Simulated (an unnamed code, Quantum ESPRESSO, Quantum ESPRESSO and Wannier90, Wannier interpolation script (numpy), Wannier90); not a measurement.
## Berry curvature and Hall response of FeNi

Wanted: a Wannier model of FeNi with spin–orbit coupling, checked against the run, and its Hall response.

Main program and level: Quantum ESPRESSO and Wannier90; PBE, plane waves, spinors with spin–orbit coupling; Wannier interpolation.

Most raw output is cut from this account.

## 1. The structure

Symmetry: P4/mmm, No. 123, tetragonal system. Conventional cell: a = 2.533 Å, b = 2.533 Å, c = 3.582 Å, α = 90.00°, β = 90.00°, γ = 90.00°. Fe has 8 Ni at 2.53 Å and 4 Fe at 2.53 Å nearest. Nearest to Ni lie 8 Fe at 2.53 Å and 4 Ni at 2.53 Å. Farther neighbours are not listed.

Structure file:

```cif
data_structure
_symmetry_space_group_name_H-M 'P 1'
_symmetry_Int_Tables_number 1
_cell_length_a 2.5330
_cell_length_b 2.5330
_cell_length_c 3.5820
_cell_angle_alpha 90.000
_cell_angle_beta 90.000
_cell_angle_gamma 90.000
_cell_volume 22.98
loop_
_atom_site_label
_atom_site_type_symbol
_atom_site_fract_x
_atom_site_fract_y
_atom_site_fract_z
_atom_site_occupancy
Fe1 Fe 0.00000 0.00000 0.00000 1
Ni2 Ni 0.50000 0.50000 0.50000 1
```

The cell is taken from the Crystallography Open Database. 

## 2. Self-consistent run

Without spin–orbit coupling the anomalous Hall conductivity of a collinear magnet vanishes, so the run uses two-component states. It also sets the energy scale for the windows of the Wannier step. With the coupling on, the direction of the moments lowers the symmetry and decides which components may be finite.

Starting order: parallel moments, majority spin along (0.00, 0.00, 1.00).

scf.in reads:

```
&control
  calculation = 'scf', prefix = 'w', outdir = './tmp', pseudo_dir = './pseudo'
/
&system
  ibrav = 0, nat = 2, ntyp = 2
  ecutwfc = 83
  occupations = 'smearing', smearing = 'fd', degauss = 0.003675
  nbnd = 55
  noncolin = .true., lspinorb = .true.
  starting_magnetization(1) = 0.262, angle1(1) = 0.0000, angle2(1) = 0.0000
  starting_magnetization(2) = 0.067, angle1(2) = 0.0000, angle2(2) = 0.0000
/
&electrons
  conv_thr = 1e-09, mixing_beta = 0.4, mixing_mode = 'plain', electron_maxstep = 100
/
CELL_PARAMETERS angstrom
 2.53300000 0.00000000 0.00000000
 0.00000000 2.53300000 0.00000000
 0.00000000 0.00000000 3.58200000
ATOMIC_SPECIES
 Fe 1.0 Fe.upf
 Ni 1.0 Ni.upf
ATOMIC_POSITIONS crystal
 Fe 0.00000000 0.00000000 0.00000000
 Ni 0.50000000 0.50000000 0.50000000
K_POINTS automatic
 8 8 6 0 0 0
```

Run with:

```console
$ OMP_NUM_THREADS=1 mpirun -n 4 pw.x -nk 4 -in scf.in > scf.out
```

Wall time 38 s (4 MPI ranks of Intel Xeon 6975P-C (Granite Rapids), shared host); 2.5 min of CPU time.

Numbers from this step:

```
Fermi energy           : 18.01 eV
magnetization          : 0, 0, 3.4 μB
absolute magnetization : 3.71 μB
```

Spin moment in the sphere by atom:

| atom | x (μB) | y (μB) | z (μB) | size |
| --- | --- | --- | --- | --- |
| Fe1 | 0.00 | 0.00 | 2.78 | 2.78 |
| Ni2 | 0.00 | 0.00 | 0.71 | 0.71 |

The run ends ferromagnetic, in the typed pattern.

## 3. Reference path

A path that lies mostly off the mesh serves as the test of the interpolation.

bands.in reads:

```
&control
  calculation = 'bands', prefix = 'w', outdir = './tmp', pseudo_dir = './pseudo', verbosity = 'low'
/
&system
  ibrav = 0, nat = 2, ntyp = 2
  ecutwfc = 83
  occupations = 'smearing', smearing = 'fd', degauss = 0.003675
  nbnd = 55
  noncolin = .true., lspinorb = .true.
  starting_magnetization(1) = 0.262, angle1(1) = 0.0000, angle2(1) = 0.0000
  starting_magnetization(2) = 0.067, angle1(2) = 0.0000, angle2(2) = 0.0000
/
&electrons
  conv_thr = 1e-09, mixing_beta = 0.4, mixing_mode = 'plain', electron_maxstep = 100, diago_full_acc = .true.
/
CELL_PARAMETERS angstrom
 2.53300000 0.00000000 0.00000000
 0.00000000 2.53300000 0.00000000
 0.00000000 0.00000000 3.58200000
ATOMIC_SPECIES
 Fe 1.0 Fe.upf
 Ni 1.0 Ni.upf
ATOMIC_POSITIONS crystal
 Fe 0.00000000 0.00000000 0.00000000
 Ni 0.50000000 0.50000000 0.50000000
K_POINTS crystal_b
6
 0.00000000 0.00000000 0.00000000 10
 0.00000000 0.50000000 0.00000000 10
 0.50000000 0.50000000 0.00000000 10
 0.00000000 0.00000000 0.00000000 10
 0.00000000 0.00000000 0.50000000 10
 0.00000000 0.50000000 0.50000000 10
```

Run with:

```console
$ OMP_NUM_THREADS=1 mpirun -n 4 pw.x -nk 4 -in bands.in > bands.out
```

Run time: 16 s. Hardware: 4 MPI ranks.

## 4. Non-self-consistent run

This interface needs every point of a uniform mesh, without symmetry, and many empty states for the outer window.

nscf.in reads:

```
&control
  calculation = 'nscf', prefix = 'w', outdir = './tmp', pseudo_dir = './pseudo', verbosity = 'low'
/
&system
  ibrav = 0, nat = 2, ntyp = 2
  ecutwfc = 83
  occupations = 'smearing', smearing = 'fd', degauss = 0.003675
  nbnd = 90
  noncolin = .true., lspinorb = .true.
  starting_magnetization(1) = 0.262, angle1(1) = 0.0000, angle2(1) = 0.0000
  starting_magnetization(2) = 0.067, angle1(2) = 0.0000, angle2(2) = 0.0000
  nosym = .true., noinv = .true.
/
&electrons
  conv_thr = 1e-09, mixing_beta = 0.4, mixing_mode = 'plain', electron_maxstep = 100, diago_full_acc = .true.
/
CELL_PARAMETERS angstrom
 2.53300000 0.00000000 0.00000000
 0.00000000 2.53300000 0.00000000
 0.00000000 0.00000000 3.58200000
ATOMIC_SPECIES
 Fe 1.0 Fe.upf
 Ni 1.0 Ni.upf
ATOMIC_POSITIONS crystal
 Fe 0.00000000 0.00000000 0.00000000
 Ni 0.50000000 0.50000000 0.50000000
K_POINTS crystal
100
 0.0000000000 0.0000000000 0.0000000000 0.01000000
 0.0000000000 0.0000000000 0.2500000000 0.01000000
 0.0000000000 0.0000000000 0.5000000000 0.01000000
 ... (the rest of the uniform mesh)
```

Run with:

```console
$ OMP_NUM_THREADS=1 mpirun -n 4 pw.x -nk 4 -in nscf.in > nscf.out
```

Elapsed: 58 s, on 4 MPI ranks; 3.9 min of CPU time.

## 5. The interface to Wannier90

Overlaps between neighbouring points give spreads and the position operator; the spin matrices serve the spin current.

pw2wan.in reads:

```
&inputpp
  outdir = './tmp', prefix = 'w', seedname = 'w'
  write_mmn = .true., write_amn = .true., write_spn = .true., spn_formatted = .true.
/
```

Run with:

```console
$ OMP_NUM_THREADS=1 mpirun -n 4 pw2wannier90.x -in pw2wan.in > pw2wannier90.out
```

Run time: 17 s. Hardware: 4 MPI ranks.

## 6. Subspace and localisation

Wannier90 first disentangles the subspace, then fixes the gauge.

w.win reads:

```
num_wann = 36
num_bands = 74
exclude_bands = 1-16
dis_win_max = 69.99
dis_froz_max = 21.01
dis_num_iter = 200
dis_conv_tol = 1e-7
dis_mix_ratio = 0.8
num_iter = 200
conv_tol = 1e-6
conv_window = 4
num_print_cycles = 50
guiding_centres = true
spinors = true
spn_formatted = true
write_u_matrices = true
begin projections
f=0.000000,0.000000,0.000000:s;p;d
f=0.500000,0.500000,0.500000:s;p;d
end projections
begin unit_cell_cart
ang
 2.53300000 0.00000000 0.00000000
 0.00000000 2.53300000 0.00000000
 0.00000000 0.00000000 3.58200000
end unit_cell_cart
begin atoms_frac
Fe 0.00000000 0.00000000 0.00000000
Ni 0.50000000 0.50000000 0.50000000
end atoms_frac
mp_grid = 5 5 4
begin kpoints
 0.0000000000 0.0000000000 0.0000000000
 0.0000000000 0.0000000000 0.2500000000
 0.0000000000 0.0000000000 0.5000000000
 ... (the rest of the uniform mesh)
end kpoints
```

Run with:

```console
$ OMP_NUM_THREADS=1 mpirun -n 4 wannier90.x w > wannier90.out
```

Numbers from this step:

| Quantity | Value |
| --- | --- |
| gauge-invariant spread | 18.64 Å² |
| diagonal spread | 0.006122 Å² |
| off-diagonal spread | 5.497 Å² |
| total spread | 24.14 Å² |

## 7. Check of the interpolation

Before any sum the model is held against the path.

w.win reads:

```
(the same file with)
geninterp = true
```

Run with:

```console
$ OMP_NUM_THREADS=1 postw90.x w > geninterp.out
```

Wannier model against the run's bands. The electronic bands at the labelled points (eV, zero at the Fermi level; # counts the bands kept):

| point | #15 | #16 | #17 | #18 | #19 | #20 | #21 | #22 |
| --- | --- | --- | --- | --- | --- | --- | --- | --- |
| Γ | -0.73 | -0.60 | -0.52 | -0.33 | 0.52 | 1.79 | 1.86 | 2.26 |
| halfway | -0.94 | -0.83 | -0.72 | -0.49 | -0.44 | 0.76 | 1.58 | 1.64 |
| X | -1.29 | -1.07 | -0.78 | -0.64 | 0.54 | 0.94 | 1.01 | 1.40 |
| halfway | -0.91 | -0.70 | 0.76 | 0.79 | 0.91 | 1.43 | 1.51 | 1.90 |
| M | 0.44 | 0.81 | 1.55 | 1.55 | 1.88 | 2.49 | 2.50 | 2.52 |
| halfway | -1.23 | -1.06 | -0.56 | 0.23 | 0.26 | 0.95 | 1.04 | 1.64 |
| Γ | -0.73 | -0.60 | -0.52 | -0.33 | 0.52 | 1.79 | 1.86 | 2.26 |
| halfway | -0.99 | -0.90 | -0.82 | -0.34 | -0.33 | -0.32 | 0.95 | 1.42 |
| Z | -1.34 | -1.21 | -0.99 | -0.89 | -0.78 | -0.29 | 0.45 | 1.02 |
| halfway | -0.97 | -0.90 | -0.81 | -0.75 | -0.68 | -0.56 | 1.27 | 1.35 |
| R | -0.69 | -0.39 | -0.35 | -0.22 | -0.17 | -0.16 | 0.64 | 1.62 |

The same for DFT:

| point | #15 | #16 | #17 | #18 | #19 | #20 | #21 | #22 |
| --- | --- | --- | --- | --- | --- | --- | --- | --- |
| Γ | -0.73 | -0.60 | -0.52 | -0.33 | 0.52 | 1.79 | 1.86 | 2.26 |
| X | -1.28 | -1.07 | -0.78 | -0.64 | 0.67 | 1.00 | 1.12 | 1.40 |
| M | 0.46 | 0.80 | 1.55 | 1.55 | 1.89 | 2.36 | 2.37 | 2.37 |
| Γ | -0.73 | -0.60 | -0.52 | -0.33 | 0.52 | 1.79 | 1.86 | 2.26 |
| Z | -1.34 | -1.21 | -0.99 | -0.89 | -0.78 | -0.29 | 0.45 | 1.02 |
| R | -0.69 | -0.40 | -0.40 | -0.33 | -0.28 | -0.26 | 0.66 | 1.62 |

Numbers from this step:

- miss along the path near the Fermi energy, r.m.s.: 0.0188 eV
- miss along the path near the Fermi energy, largest: 0.1735 eV

## 8. Hall conductivity by postw90

postw90 sums the same curvature point by point at zero temperature, here on a coarse mesh as a check of size and sign.

w.win reads:

```
(the same file with)
berry = true
berry_task = ahc
berry_kmesh = 25 25 20
berry_curv_adpt_kmesh = 3
berry_curv_adpt_kmesh_thresh = 100
fermi_energy_min = 17.0052
fermi_energy_max = 19.0052
fermi_energy_step = 0.1
```

Run with:

```console
$ OMP_NUM_THREADS=1 mpirun -n 4 postw90.x w > ahc.out
```

T = 0 K, mesh [25, 25, 20]. Anomalous Hall conductivity against shift of the Fermi energy, zero at the Fermi energy typed for the model:

| shift of the Fermi energy (eV) | yz (S/cm) | zx (S/cm) | xy (S/cm) |
| --- | --- | --- | --- |
| -1.000 | 21.1 | 24.8 | -2195 |
| -0.900 | -14.3 | 7.9 | -2373 |
| -0.800 | 34 | 31.4 | -2250 |
| -0.700 | 567 | -2.8 | -807 |
| -0.600 | 68.7 | -118 | -560 |
| -0.500 | 9 | 8 | -814 |
| -0.400 | 10.7 | -10 | -716 |
| -0.300 | -5.8 | -3.2 | -421 |
| -0.200 | -19.6 | -1.6 | -237 |
| -0.100 | 23.2 | 26.6 | -287 |
| 0.000 | -9.6 | -15.8 | -146 |
| 0.100 | 3.4 | 17.1 | -173 |
| 0.200 | -44 | -44.9 | -105 |
| 0.300 | 7.3 | -11.3 | -30.6 |
| 0.400 | 9.6 | 2.8 | -43.5 |
| 0.500 | 5.4 | 3 | -3.1 |
| 0.600 | -1.1 | 12.9 | 277 |
| 0.700 | -15.8 | -1.1 | 201 |
| 0.800 | -2.9 | -17.2 | 384 |
| 0.900 | 22.9 | 0.2 | 351 |
| 1.000 | -28.2 | -13.2 | 77.8 |

The scan is centred on the Fermi energy typed for the model. At zero temperature and on this coarse mesh it is a rough check: at zero shift it gives (-10, -16, -146) S/cm, and the dense sum at 300 K, made further on, gives (0, 0, -171) at a Fermi energy moved by +58 meV.

## 9. Berry-phase sums

Now the model is summed over the zone. Several meshes show the convergence; the finer ones use the symmetry of the state to skip equivalent points.

A script takes Wannier90's subspace and gauge as they are, with no iterations of its own, and reads the exact spin matrices. Pairs of states closer than 0.02 eV are damped in the spin and orbital sums (the key broadening serves the optics alone). Meshes are rounded to multiples of the Wannier mesh, and the results are averaged over the point group, which imposes its zeros and equalities. Vectors are given as (σ_yz, σ_zx, σ_xy). The axis is that of the majority spin, which the programs print as a positive magnetization (up less down electrons); the magnetic moment of electrons points against their spin, so papers that count along it give the other sign.

berry.in reads:

```
seed = w
model = wannier90
reduce_mesh = true
fermi_energy = 18.00524
temperature = 300
threads = 4
electrons = 18
moments = 0.000 0.000 2.785  0.000 0.000 0.711
meshes = 30 30 24  65 65 52  95 95 76
outer_window = 9.05 69.99
frozen_window = 9.05 21.01
broadening = 0.05
plane = -0.5 -0.0 -0.5  1 0 0  0 0 1
plane_points = 61
node_window = 0.2
node_mesh = 14
```

Run with:

```console
$ python berry.py berry.in
```

Wall time 80 s (4 threads); peak memory 0.46 GiB; 4.6 min of CPU time.

Counting electrons on the dense mesh moves the Fermi energy by +58 meV from the typed one; the mesh and smearing of the self-consistent run and the miss of the model all enter. All sums of the script use the moved value.

The model follows the run's bands within 1.5 eV of the Fermi energy to 19 meV r.m.s. and 174 meV at worst, inside the 50 and 400 meV that were set as limits.

On the meshes from coarse to fine the Hall conductivity along the spin axis at 300 K reads -118, -147 and -171 S/cm. The last step changes it by about 14 %, so the sum is not converged.

On the meshes from coarse to fine the spin Hall component z:xy at 300 K reads 127, 109 and 109 (hbar/e) S/cm. The last step changes it by under 1 %.

T = 300 K, mesh [95, 95, 76]. Table of anomalous Hall conductivity, xy by shift of the Fermi energy, zero at the neutral filling:

| shift of the Fermi energy (eV) | anomalous Hall conductivity, xy (S/cm) |
| --- | --- |
| -1.50 | -55.8 |
| -1.40 | 636 |
| -1.35 | 627 |
| -1.25 | 58.4 |
| -1.20 | -360 |
| -1.10 | -2411 |
| -1.00 | -3007 |
| -0.95 | -2716 |
| -0.85 | -2328 |
| -0.75 | -893 |
| -0.70 | -653 |
| -0.60 | -771 |
| -0.55 | -818 |
| -0.45 | -880 |
| -0.35 | -574 |
| -0.30 | -390 |
| -0.20 | -260 |
| -0.10 | -204 |
| -0.05 | -180 |
| 0.00 | -170 |
| 0.05 | -162 |
| 0.10 | -144 |
| 0.20 | -92.5 |
| 0.30 | -75.7 |
| 0.35 | -45 |
| 0.45 | 74.6 |
| 0.55 | 335 |
| 0.60 | 417 |
| 0.70 | 446 |
| 0.75 | 505 |
| 0.85 | 290 |
| 0.95 | 8.5 |
| 1.00 | -99.8 |
| 1.10 | 241 |
| 1.20 | 500 |
| 1.25 | 336 |
| 1.35 | -211 |
| 1.40 | -258 |
| 1.50 | 16.4 |

T = 300 K, mesh [95, 95, 76]. The spin Hall conductivity, z:xy by shift of the Fermi energy, zero at the neutral filling:

| shift of the Fermi energy (eV) | spin Hall conductivity, z:xy ((hbar/e) S/cm) |
| --- | --- |
| -1.50 | -374 |
| -1.40 | 27.7 |
| -1.35 | 256 |
| -1.25 | 437 |
| -1.20 | 566 |
| -1.10 | 1025 |
| -1.00 | 852 |
| -0.95 | 650 |
| -0.85 | 606 |
| -0.75 | 604 |
| -0.70 | 494 |
| -0.60 | 301 |
| -0.55 | 222 |
| -0.45 | 124 |
| -0.35 | 140 |
| -0.30 | 156 |
| -0.20 | 145 |
| -0.10 | 129 |
| -0.05 | 120 |
| 0.00 | 109 |
| 0.05 | 99.7 |
| 0.10 | 92.4 |
| 0.20 | 84.3 |
| 0.30 | 78.7 |
| 0.35 | 78.2 |
| 0.45 | 89.2 |
| 0.55 | 163 |
| 0.60 | 207 |
| 0.70 | 308 |
| 0.75 | 349 |
| 0.85 | 313 |
| 0.95 | 71.6 |
| 1.00 | -2.8 |
| 1.10 | 139 |
| 1.20 | 258 |
| 1.25 | 190 |
| 1.35 | -8.4 |
| 1.40 | -61.3 |
| 1.50 | 26.2 |

Sign(Ω) log10(1 + |Ω|/Å²), Ω along z of the filled states over k along [1.0, 0.0, 0.0] and k along [0.0, 0.0, 1.0].

Ten even steps from '0' (-0.31) to '9' (0.42), each cell a mean:
```
554444444443444444444444445566
375544444443344444444444556684
676555555433334444444455555676
965554455543344444445555555569
965544444454344443444445555559
855544333344444434444444444458
765443333334420024434444444456
654443332334320023434444444456
554443322233322233433444444445
554433322233332233343444444445
554433322233333333343344444455
554443332233333333343444444455
554443333333332233444444444445
554443333343322233444444444455
654443333344320024544444444456
765444333344420024444444444457
855544333445545545444444444458
955544434454444444444444445559
865544444543344444444444455568
665544444333344444444444555676
475444444333444444444444555684
554444444443444444444444445566
```
Columns: k along [1.0, 0.0, 0.0] from -0.5 to 0.5; rows upwards: k along [0.0, 0.0, 1.0] from -0.5 to 0.5.

Touching points found near the Fermi energy:

| k1 | k2 | k3 | lower band of the model | E - EF (eV) | Chern number (0: line or unresolved) |
| --- | --- | --- | --- | --- | --- |
| -0.4931 | -0.494 | 0.2317 | 15 | -0.164 | 0 |
| 0.1371 | -0.4339 | -0.0012 | 17 | -0.07 | 0 |
| 0.4501 | -0.1668 | 7.00e-4 | 17 | 0.158 | 0 |
| 0.2058 | 0.2054 | -0.1523 | 18 | -0.111 | 0 |
| 0.2311 | 0.2303 | 0.1006 | 18 | 0.053 | 0 |
| 0.2115 | -0.2108 | -0.1414 | 18 | -0.069 | 0 |
| 0.1956 | -0.1972 | 0.1716 | 18 | -0.163 | 0 |

Lorentzian half width 0.05 eV; sound only where both levels lie in the frozen window. The interband conductivity by photon energy:

| photon energy (eV) | Re xx = Re yy (S/cm) | Re zz (S/cm) | Re xy (S/cm) | Im xy (S/cm) |
| --- | --- | --- | --- | --- |
| 0.0000 | 1401 | 3691 | -154 | 0 |
| 0.2500 | 710 | 745 | -130 | -4 |
| 0.5000 | 870 | 713 | -135 | 1 |
| 0.7500 | 1912 | 1790 | -165 | 18 |
| 1.0000 | 4711 | 3622 | -171 | -2 |
| 1.2500 | 6465 | 5378 | -446 | -188 |
| 1.5000 | 7561 | 6265 | -134 | -255 |
| 1.7500 | 7505 | 6150 | -37 | -162 |
| 2.0000 | 6204 | 6367 | -17 | -111 |
| 2.2500 | 5822 | 6891 | -89 | -124 |
| 2.5000 | 5622 | 8268 | -45 | -177 |
| 2.7500 | 6566 | 9200 | 3 | -171 |
| 3.0000 | 5615 | 5502 | -49 | -114 |
| 3.2500 | 5964 | 4720 | -6 | -157 |
| 3.5000 | 5394 | 4252 | 26 | -128 |
| 3.7500 | 5414 | 3922 | 47 | -142 |
| 4.0000 | 4538 | 3714 | 76 | -109 |
| 4.2500 | 3595 | 3580 | 68 | -91 |
| 4.5000 | 3129 | 3569 | 69 | -73 |
| 4.7500 | 3233 | 3454 | 60 | -66 |
| 5.0000 | 3926 | 4065 | 80 | -67 |
| 5.2500 | 3430 | 3630 | 87 | -47 |
| 5.5000 | 3124 | 3263 | 78 | -40 |
| 5.7500 | 3088 | 3036 | 91 | -29 |
| 6.0000 | 3610 | 3242 | 106 | 10 |

## 10. Spin Hall conductivity by postw90

postw90 gives one component by its own formula, as a check of size and sign.

w.win reads:

```
(the same file with)
berry = true
berry_task = shc
shc_method = qiao
berry_kmesh = 25 25 20
shc_alpha = 1
shc_beta = 2
shc_gamma = 3
kubo_adpt_smr = false
kubo_smr_fixed_en_width = 0.05
fermi_energy_min = 17.0052
fermi_energy_max = 19.0052
fermi_energy_step = 0.1
```

Run with:

```console
$ OMP_NUM_THREADS=1 mpirun -n 4 postw90.x w > shc.out
```

T = 0 K, mesh [25, 25, 20]. The spin Hall conductivity, z:xy by shift of the Fermi energy, zero at the Fermi energy typed for the model:

| shift of the Fermi energy (eV) | spin Hall conductivity, z:xy ((hbar/e) S/cm) |
| --- | --- |
| -1.000 | 679 |
| -0.900 | 515 |
| -0.800 | 662 |
| -0.700 | 437 |
| -0.600 | 467 |
| -0.500 | 128 |
| -0.400 | 168 |
| -0.300 | 115 |
| -0.200 | 96.4 |
| -0.100 | 134 |
| 0.000 | 69.5 |
| 0.100 | 67 |
| 0.200 | 58.9 |
| 0.300 | 74.1 |
| 0.400 | 63.9 |
| 0.500 | 62.2 |
| 0.600 | 154 |
| 0.700 | 193 |
| 0.800 | 296 |
| 0.900 | 259 |
| 1.000 | 54.3 |

The scan is centred on the Fermi energy typed for the model. At zero temperature and on this coarse mesh it is a rough check: at zero shift it gives 69.5, and the dense sum at 300 K gave 109 for this component, at a Fermi energy moved by +58 meV. The two also damp close pairs of states differently (0.05 and 0.02 eV), which matters where spin–orbit splittings are that small.

## 11. Outcome

| Item | Value |
| --- | --- |
| state | ferromagnetic |
| anomalous Hall conductivity at 300 K (yz, zx, xy) | 0, 0, -171 S/cm |
| anomalous Nernst conductivity at 300 K | 0, 0, -0.13 A/(m K), in doubt |
| spin Hall conductivity z:xy (spin:current,field) at 300 K | 109 (hbar/e) S/cm |
| Wannier functions | 36, miss along the path 19 meV r.m.s. near the Fermi energy |

In words: At 300 K the intrinsic Hall conductivity along the spin axis is -171 S/cm (in doubt, see below). The spin Hall conductivity z:xy is 109 (hbar/e) S/cm (in doubt, see below). In doubt: the Hall value (not converged in the mesh), the Nernst value (not converged in the mesh) and the spin Hall value (on the coarsest mesh the averaging over the point group removed a part that isn't small against it). A shift of the Fermi energy by ±0.1 eV moves the largest component between -204 and -144 S/cm. The curvature is concentrated in small spots (up to 239 Å² on the map), which is why the sums need dense meshes. In the results only the spin Hall component with the spin along the moments is given; where spin–orbit splittings are small, it also hangs on the damping of close pairs (0.02 eV here). Only the intrinsic part is computed; wherever there are carriers, scattering adds side-jump and skew parts of either sign. The typed magnetic state was kept; it was not shown to be the lowest, and a real sample may order otherwise.

[Logs and program files are shortened in this print: banners, set-up blocks, solver, clock and traceback lines can be left out without a mark of their own.]

[Logs are printed without paths, hosts, clocks, repeated set-up lines and the standing remarks that a program may print on its own settings, such as how far it seeks lower states.]

[Hosts, paths, dates, database ids (printed as entryN), source tags and the programs' standing remarks are cut or masked in the printed files.]

[Where a cell is said to come from a database of computed structures, the database is the Materials Project.]

[Lattice constants of own cells that a recipe calls measured were typed without a cited source.]

[This study's Quantum ESPRESSO runs used version 7.5.]
